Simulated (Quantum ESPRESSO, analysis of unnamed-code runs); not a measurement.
# AlH3 (R-3c), nudged elastic band: V_H hop (2.5 Å) (q = +1) (Quantum ESPRESSO)

Aim: the barrier of one jump in AlH3 (R-3c) at charge +1: V_H hop (2.5 Å). The model is a cell of 64 host atoms with 1 H taken out; H is the atom that moves.

Method: Quantum ESPRESSO plane-wave DFT, PBEsol, GBRV 1.5 PBEsol potentials; nudged elastic band between two relaxed defect structures at fixed charge in a uniform background, in Quantum ESPRESSO 7.5.

## (1) The starting structure

The cell holds 63 atoms: 16 Al and 47 H. Cell: a = 9.315 Å, b = 9.315 Å, c = 9.315 Å, α = 55.6°, β = 55.6°, γ = 55.6°. It derives from AlH3 (space group R-3c). Nearest the centre at fractional (0.500, 0.505, 0.745): H45 at 1.24 Å, H30 at 2.10 Å, H42 at 2.11 Å, Al25 at 2.15 Å, H28 at 2.17 Å, Al40 at 2.21 Å, H47 at 2.24 Å, Al57 at 2.28 Å. The cell carries charge +1.

The cell's shortest repeat is 8.7 Å.

## (2) Relaxation of the start point, charge +1

The ends come first: from an unrelaxed start the top is counted from too high an energy, and the barrier comes out too low. Small random displacements break the symmetry of the ideal sites, so that the defect can distort if it gains by it. The charge of +1 is set by the electron count, and a uniform background keeps the cell neutral.

Input file pw.in:

```
&CONTROL
  calculation = 'relax'
  prefix = 'pwscf'
  outdir = './tmp'
  pseudo_dir = './pseudo'
  tprnfor = .true.
  disk_io = 'low'
  nstep = 70
  forc_conv_thr = 0.00078
  etot_conv_thr = 0.0001
/
&SYSTEM
  ibrav = 0
  nat = 63
  ntyp = 2
  ecutwfc = 40
  ecutrho = 324
  nbnd = 51
  occupations = 'fixed'
  tot_charge = 1
  nosym = .true.
/
&ELECTRONS
  conv_thr = 6d-08
  electron_maxstep = 100
  mixing_beta = 0.5
/
&IONS
  ion_dynamics = 'bfgs'
/
ATOMIC_SPECIES
Al    26.9815 al_pbesol_v1.uspp.F.UPF
H      1.0080 h_pbesol_v1.4.uspp.F.UPF
CELL_PARAMETERS angstrom
   4.3441061646    2.5080709156    7.8486203923
  -4.3441061646    2.5080709156    7.8486203923
   0.0000000000   -5.0161416312    7.8486203914
ATOMIC_POSITIONS crystal
Al     0.2530754461    0.2478874099    0.2514782077
Al    -0.0031929982    0.0017031287    0.0028741885
H      0.2027646292    0.3744425711    0.0512006190
H      0.3771490532    0.0475001693    0.1980304935
H      0.4554001652    0.2975373431    0.1226575524
H      0.1243941550    0.4531439801    0.3008899995
H      0.3002986306    0.1235086776    0.4541233701
H      0.0508474909    0.2038706792    0.3721617426
Al     0.2474149304    0.2481999436    0.7513240714
Al     0.0041529327   -0.0013018681    0.4987572929
H      0.2054446378    0.3739912653    0.5465044688
H      0.3748231181    0.0448390387    0.7036376854
H      0.4515298711    0.2991229109    0.6214432648
H      0.1213341888    0.4514653805    0.7994568600
H      0.2978968060    0.1285947851    0.9513269745
H      0.0517588953    0.2026132621    0.8716267144
Al     0.2512902908    0.7528649392    0.2462977656
Al     0.0018567489    0.5013591189    0.0005342603
H      0.1979866242    0.8784083196    0.0493208410
H      0.3788627254    0.5484313222    0.1984820802
H      0.4483128188    0.7970913006    0.1279755070
H      0.1227877664    0.9544286830    0.2962067420
H      0.2955614089    0.6285416324    0.4518926554
H      0.0460828852    0.7012746165    0.3740985159
Al     0.2482772492    0.7470756889    0.7528589622
Al     0.0021208741    0.4968394149    0.4986367089
H      0.2019869130    0.8783997475    0.5474291911
H      0.4491210332    0.8004388687    0.6226298194
H      0.1268106561    0.9523788094    0.7945172526
H      0.3012855205    0.6271000001    0.9488525131
H      0.0470505031    0.7052063214    0.8749170545
Al     0.7516064493    0.2494785248    0.2464132972
Al     0.5011908769   -0.0015377366   -0.0027532664
H      0.7024874823    0.3774313245    0.0446344249
H      0.8791164327    0.0476355872    0.1991341077
H      0.9479869295    0.3012030750    0.1270649070
H      0.6273352271    0.4525134940    0.2946018714
H      0.8023194424    0.1253531227    0.4498490098
H      0.5479943287    0.2026769655    0.3715766924
Al     0.7523646302    0.2481924855    0.7522235987
Al     0.4998111454   -0.0026612471    0.4993123841
H      0.7036706814    0.3765890043    0.5446976650
H      0.8776927315    0.0497513577    0.7009908296
H      0.9494083139    0.2998748326    0.6282373096
H      0.6212225047    0.4531207947    0.8011353897
H      0.7972511609    0.1290586314    0.9506234418
H      0.5499564534    0.2001427681    0.8779519115
Al     0.7528751665    0.7469665539    0.2484256729
Al     0.5009185162    0.5028477029   -0.0003980584
H      0.7001809765    0.8716708129    0.0509497152
H      0.8738079057    0.5478537264    0.1995530556
H      0.9530058034    0.7956047386    0.1236472654
H      0.6236242869    0.9550142140    0.2958463528
H      0.8023286656    0.6217950335    0.4512894888
H      0.5456747094    0.7051303007    0.3745631060
Al     0.7487489723    0.7540705088    0.7476784316
Al     0.4995779811    0.4998960596    0.5034945012
H      0.7053485079    0.8742452923    0.5461511416
H      0.8772926861    0.5453815160    0.7001234543
H      0.9492734440    0.7981846131    0.6238190688
H      0.6261052956    0.9526223984    0.7945441063
H      0.7971531317    0.6284338753    0.9520717989
H      0.5449973693    0.7036556945    0.8770579007
K_POINTS gamma
```

Launch:

```sh
> OMP_NUM_THREADS=1 mpirun -n 4 pw.x -in pw.in > pw.out
```

Output:

```text
[shortened: banners, details of potentials and solvers, and blank lines are left out]
     gamma-point specific algorithms are used
     bravais-lattice index     =            0
     lattice parameter (alat)  =      17.6021  a.u.
     unit-cell volume          =    3462.4332 (a.u.)^3
     number of atoms/cell      =           63
     number of atomic types    =            2
     number of electrons       =        94.00
     number of Kohn-Sham states=           51
     kinetic-energy cutoff     =      40.0000  Ry
     charge density cutoff     =     324.0000  Ry
     scf convergence threshold =      6.0E-08
     mixing beta               =       0.5000
     number of iterations used =            8  plain     mixing
     energy convergence thresh.=      1.0E-04
     force convergence thresh. =      7.8E-04
     Exchange-correlation= SLA  PW   PSX  PSC
                           (   1   4  10   8   0   0   0)
     nstep                     =           70
     crystal axes: (cart. coord. in units of alat)
               a(1) = (   0.466374   0.269261   0.842611 )
               a(2) = (  -0.466374   0.269261   0.842611 )
               a(3) = (   0.000000  -0.538522   0.842611 )
     PseudoPot. # 1 for Al read from file:
     al_pbesol_v1.uspp.F.UPF
     Pseudo is Ultrasoft + core correction, Zval =  3.0
[...]
PseudoPot. # 2 for H  read from file:
     h_pbesol_v1.4.uspp.F.UPF
     Pseudo is Ultrasoft, Zval =  1.0
     atomic species   valence    mass     pseudopotential
     Al                3.00    26.98150     Al( 1.00)
     H                 1.00     1.00800     H ( 1.00)
     No symmetry found
     site n.     atom                  positions (alat units)
         1        Al     tau(   1) = (   0.0024196  -0.0005368   0.6340153  )
         2        Al     tau(   2) = (  -0.0022834  -0.0019490   0.0011664  )
         3        H      tau(   3) = (  -0.0800661   0.1278468   0.5295035  )
         4        H      tau(   4) = (   0.1537397   0.0076977   0.5246769  )
         5        H      tau(   5) = (   0.0736231   0.1366830   0.7377862  )
         6        H      tau(   6) = (  -0.1533204  -0.0065274   0.7401734  )
         7        H      tau(   7) = (   0.0824502  -0.1304407   0.7397543  )
         8        H      tau(   8) = (  -0.0713660  -0.1318317   0.5282161  )
[...]
number of k points=     1
                       cart. coord. in units 2pi/alat
        k(    1) = (   0.0000000   0.0000000   0.0000000), wk =   2.0000000
     Dense  grid:   170485 G-vectors     FFT dimensions: ( 108, 108, 108)
     Smooth grid:    59184 G-vectors     FFT dimensions: (  72,  72,  72)
     starting charge      94.9619, renormalised to      94.0000
     Self-consistent Calculation
     iteration #  1     ecut=    40.00 Ry     beta= 0.50
     total energy              =    -160.64980128 Ry
     estimated scf accuracy    <       2.64507453 Ry
     iteration #  2     ecut=    40.00 Ry     beta= 0.50
     total energy              =    -160.65736166 Ry
     estimated scf accuracy    <       0.36972207 Ry
     iteration #  3     ecut=    40.00 Ry     beta= 0.50
     total energy              =    -160.68878680 Ry
     estimated scf accuracy    <       0.02095646 Ry
[...]
estimated scf accuracy    <       0.00001167 Ry
     iteration #  7     ecut=    40.00 Ry     beta= 0.50
     total energy              =    -160.69422192 Ry
     estimated scf accuracy    <       0.00000109 Ry
     iteration #  8     ecut=    40.00 Ry     beta= 0.50
     total energy              =    -160.69422209 Ry
     estimated scf accuracy    <       0.00000011 Ry
     iteration #  9     ecut=    40.00 Ry     beta= 0.50
     End of self-consistent calculation
          k = 0.0000 0.0000 0.0000 (  7434 PWs)   bands (ev):
    -7.4946  -5.3678  -5.3402  -5.1107  -5.0316  -5.0102  -4.9335  -4.8971
    -4.8767  -4.8517  -4.7874  -4.7285  -3.3784  -3.3610  -3.2194  -2.0572
    -2.0403  -1.9118  -1.7256  -1.7003  -1.6542  -1.5826  -1.5531  -1.3320
    -0.8947  -0.2509  -0.2277  -0.1894  -0.1378  -0.0714  -0.0311  -0.0026
     0.0592   0.0895   0.1390   0.1505   0.1742   0.2210   0.4108   0.4196
     0.4483   0.4755   0.9433   1.1808   1.2452   1.4388   1.4681   3.0894
     3.8314   5.2356   5.2526
     highest occupied, lowest unoccupied level (ev):     1.4681    3.0894
!    total energy              =    -160.69422211 Ry
     estimated scf accuracy    <       0.00000001 Ry
     The total energy is the sum of the following terms:
     one-electron contribution =      41.59315271 Ry
     hartree contribution      =      12.07973283 Ry
     xc contribution           =     -99.96234190 Ry
     ewald contribution        =    -114.40476575 Ry
     convergence has been achieved in   9 iterations
     Forces acting on atoms (cartesian axes, Ry/au):
     atom    1 type  1   force =     0.00217468    0.00122351    0.00480083
     atom    2 type  1   force =     0.00554086    0.00866641   -0.00670858
     atom    3 type  2   force =    -0.00275735    0.00981993   -0.00423955
     atom    4 type  2   force =    -0.00117770   -0.00620438    0.00305131
     atom    5 type  2   force =    -0.00158885   -0.00139302   -0.00100119
     atom    6 type  2   force =     0.00993005    0.01055532   -0.01045060
     atom    7 type  2   force =    -0.00801314   -0.00179515   -0.00613896
     atom    8 type  2   force =    -0.00125994   -0.00563570   -0.00201559
[...]
Total force =     0.176850     Total SCF correction =     0.000070
     BFGS Geometry Optimization
     Energy error            =      3.1E-02 Ry
     Gradient error          =      6.7E-02 Ry/Bohr
     number of scf cycles    =   1
     number of bfgs steps    =   0
     energy             new  =    -160.6942221075 Ry
     new trust radius        =       0.0982631031 bohr
     new conv_thr            =       0.0000000600 Ry
ATOMIC_POSITIONS (crystal)
Al               0.2533588208        0.2479058757        0.2515000535
Al              -0.0027015351        0.0015196319        0.0021139098
H                0.2028467226        0.3748605505        0.0504147033
H                0.3769277215        0.0474222992        0.1985354233
H                0.4552319059        0.2975626292        0.1227330226
H                0.1251352766        0.4526754726        0.2999127750
H                0.2996094749        0.1237956429        0.4541116538
H                0.0505272731        0.2037039412        0.3725128017
[...]
Self-consistent Calculation
     iteration #  1     ecut=    40.00 Ry     beta= 0.50
     total energy              =    -160.72088649 Ry
     estimated scf accuracy    <       0.00190867 Ry
[...]
iteration #  3     ecut=    40.00 Ry     beta= 0.50
     total energy              =    -160.78536560 Ry
     estimated scf accuracy    <       0.00000024 Ry
     iteration #  4     ecut=    40.00 Ry     beta= 0.50
     total energy              =    -160.78536562 Ry
     estimated scf accuracy    <       0.00000001 Ry
     iteration #  5     ecut=    40.00 Ry     beta= 0.50
     total energy              =    -160.78536562 Ry
     estimated scf accuracy    <          1.5E-09 Ry
     iteration #  6     ecut=    40.00 Ry     beta= 0.50
[...]
k = 0.0000 0.0000 0.0000 (  7434 PWs)   bands (ev):
    -7.4965  -5.4848  -5.2813  -5.0936  -5.0253  -4.9396  -4.9224  -4.8650
    -4.8608  -4.8052  -4.7943  -4.5741  -3.3751  -3.3601  -3.2783  -2.0082
    -1.9851  -1.9054  -1.6480  -1.5904  -1.5881  -1.5344  -1.5041  -1.4328
    -0.8545  -0.4428  -0.1226  -0.1174  -0.1126  -0.0920  -0.0026   0.0702
     0.0917   0.1140   0.1602   0.1727   0.2177   0.2435   0.3634   0.4332
     0.4732   0.4862   0.6432   1.1882   1.2257   1.3683   1.4717   3.8623
     4.8990   5.0328   5.2009
     highest occupied, lowest unoccupied level (ev):     1.4717    3.8623
!    total energy              =    -160.78536562 Ry
     estimated scf accuracy    <          2.4E-10 Ry
[...]
convergence has been achieved in   6 iterations
     Forces acting on atoms (cartesian axes, Ry/au):
     atom    1 type  1   force =    -0.00002143    0.00002921   -0.00019053
     atom    2 type  1   force =     0.00019776    0.00017695   -0.00032055
     atom    3 type  2   force =     0.00000655   -0.00011844   -0.00009814
     atom    4 type  2   force =     0.00007487   -0.00022394   -0.00003963
     atom    5 type  2   force =    -0.00009289    0.00021195   -0.00023383
     atom    6 type  2   force =    -0.00009631   -0.00015560    0.00001316
     atom    7 type  2   force =    -0.00058114    0.00021926    0.00032180
     atom    8 type  2   force =     0.00012870    0.00004517    0.00003896
[...]
Total force =     0.003982     Total SCF correction =     0.000013
[...]
number of scf cycles    =  21
     number of bfgs steps    =  20
     energy             old  =    -160.7853318206 Ry
     energy             new  =    -160.7853656237 Ry
     CASE: energy            _new < energy            _old
     new trust radius        =       0.0041916103 bohr
[...]
ATOMIC_POSITIONS (crystal)
Al               0.2510220241        0.2489859198        0.2502390169
Al              -0.0071868661        0.0057182092        0.0090961292
H                0.2059979267        0.3735051333        0.0443513596
H                0.3754088742        0.0433473419        0.2063903848
H                0.4566917876        0.2943077864        0.1238496366
H                0.1265419391        0.4529329548        0.2963871066
H                0.2958406833        0.1242077890        0.4560705055
H                0.0452771872        0.2036334186        0.3763233107
[...]
Self-consistent Calculation
     iteration #  1     ecut=    40.00 Ry     beta= 0.50
     total energy              =    -160.78539048 Ry
     estimated scf accuracy    <       0.00001174 Ry
     iteration #  2     ecut=    40.00 Ry     beta= 0.50
     total energy              =    -160.78539119 Ry
     estimated scf accuracy    <       0.00000171 Ry
     iteration #  3     ecut=    40.00 Ry     beta= 0.50
     total energy              =    -160.78539130 Ry
     estimated scf accuracy    <       0.00000020 Ry
     iteration #  4     ecut=    40.00 Ry     beta= 0.50
     total energy              =    -160.78539131 Ry
     estimated scf accuracy    <          9.3E-09 Ry
     iteration #  5     ecut=    40.00 Ry     beta= 0.50
     total energy              =    -160.78539132 Ry
     estimated scf accuracy    <          1.2E-09 Ry
     iteration #  6     ecut=    40.00 Ry     beta= 0.50
     End of self-consistent calculation
          k = 0.0000 0.0000 0.0000 (  7434 PWs)   bands (ev):
    -7.4966  -5.4871  -5.2806  -5.0942  -5.0248  -4.9400  -4.9215  -4.8655
    -4.8607  -4.8054  -4.7947  -4.5758  -3.3748  -3.3602  -3.2793  -2.0088
    -1.9879  -1.9057  -1.6482  -1.5905  -1.5879  -1.5337  -1.5037  -1.4326
    -0.8547  -0.4470  -0.1217  -0.1176  -0.1127  -0.0918  -0.0023   0.0687
     0.0918   0.1139   0.1604   0.1732   0.2173   0.2443   0.3631   0.4341
     0.4726   0.4869   0.6449   1.1879   1.2260   1.3684   1.4717   3.8623
     4.9001   5.0326   5.2000
     highest occupied, lowest unoccupied level (ev):     1.4717    3.8623
!    total energy              =    -160.78539132 Ry
     estimated scf accuracy    <          1.0E-10 Ry
     The total energy is the sum of the following terms:
     one-electron contribution =      41.45484066 Ry
     hartree contribution      =      12.13441492 Ry
     xc contribution           =     -99.87903924 Ry
     ewald contribution        =    -114.49560765 Ry
     convergence has been achieved in   6 iterations
     Forces acting on atoms (cartesian axes, Ry/au):
     atom    1 type  1   force =    -0.00017981    0.00002029   -0.00010557
     atom    2 type  1   force =    -0.00012070   -0.00053054    0.00030096
     atom    3 type  2   force =     0.00002896   -0.00004485   -0.00006004
     atom    4 type  2   force =     0.00009338   -0.00022861   -0.00002821
     atom    5 type  2   force =    -0.00005548    0.00019475   -0.00027879
     atom    6 type  2   force =    -0.00009090   -0.00013173   -0.00000515
     atom    7 type  2   force =    -0.00033073    0.00010102    0.00040001
     atom    8 type  2   force =     0.00012789    0.00006812    0.00004965
[...]
Total force =     0.003415     Total SCF correction =     0.000007
     Energy error            =      2.6E-05 Ry
     Gradient error          =      7.5E-04 Ry/Bohr
     bfgs converged in  22 scf cycles and  21 bfgs steps
     (criteria: energy <  1.0E-04 Ry, force <  7.8E-04 Ry/Bohr)
     End of BFGS Geometry Optimization
     Final energy             =    -160.7853913155 Ry
Begin final coordinates
ATOMIC_POSITIONS (crystal)
Al               0.2510220241        0.2489859198        0.2502390169
Al              -0.0071868661        0.0057182092        0.0090961292
H                0.2059979267        0.3735051333        0.0443513596
H                0.3754088742        0.0433473419        0.2063903848
H                0.4566917876        0.2943077864        0.1238496366
H                0.1265419391        0.4529329548        0.2963871066
H                0.2958406833        0.1242077890        0.4560705055
H                0.0452771872        0.2036334186        0.3763233107
[...]
End final coordinates
   JOB DONE.
```

Run time: 88 s. Hardware: 4 MPI ranks of Arm Neoverse V1, shared host; peak memory 0.69 GiB; 5.9 min of CPU time.

Relaxation path:

| step | energy less that of the first step (eV) |
| --- | --- |
| 0 | 0.0000 |
| 1 | -0.3690 |
| 2 | -0.6373 |
| 3 | -0.8552 |
| 4 | -0.9445 |
| 5 | -1.0387 |
| 6 | -1.1255 |
| 7 | -1.1576 |
| 8 | -1.1823 |
| 9 | -1.1980 |
| 10 | -1.2124 |
| 11 | -1.2204 |
| 12 | -1.2253 |
| 13 | -1.2287 |
| 14 | -1.2312 |
| 15 | -1.2334 |
| 16 | -1.2356 |
| 17 | -1.2376 |
| 18 | -1.2389 |
| 19 | -1.2396 |
| 20 | -1.2401 |
| 21 | -1.2404 |

The atoms that moved most (Å):

| atom | dx | dy | dz | length |
| --- | --- | --- | --- | --- |
| Al57 | 0.154 | 0.259 | -0.220 | 0.373 |
| Al25 | -0.287 | 0.016 | 0.212 | 0.357 |
| H29 | -0.216 | 0.082 | 0.143 | 0.272 |
| H37 | 0.007 | 0.211 | -0.129 | 0.247 |
| H35 | 0.062 | -0.160 | -0.004 | 0.171 |
| H13 | -0.052 | -0.019 | 0.102 | 0.116 |
| H36 | 0.103 | 0.002 | -0.020 | 0.105 |
| H30 | 0.025 | 0.024 | -0.093 | 0.099 |

Neighbours of H45 at the end:

| atom | distance (Å) |
| --- | --- |
| Al49 | 1.726 |
| Al40 | 1.726 |
| H34 | 2.395 |
| H42 | 2.398 |
| H63 | 2.412 |
| H59 | 2.420 |
| H30 | 2.436 |
| H44 | 2.451 |
| H47 | 2.452 |
| H46 | 2.490 |
| H5 | 2.494 |

Read from the output:

* highest filled level: 1.472 eV
* lowest empty level: 3.862 eV
* r.m.s. move of the farther half of the atoms: 0.05489 Å
* largest move from the ideal geometry of this structure, a common shift of the far atoms taken out: 0.3472 Å

The relaxation gained 1.240 eV and ended with a largest force component of 0.019 eV/Å.

[end of part 1 of 3]

[Logs are printed without paths, hosts, clocks, repeated set-up lines and the standing remarks that a program may print on its own settings, such as how far it seeks lower states.]

[Hosts, paths, dates, database ids (printed as entryN), source tags and the programs' standing remarks are cut or masked in the printed files.]
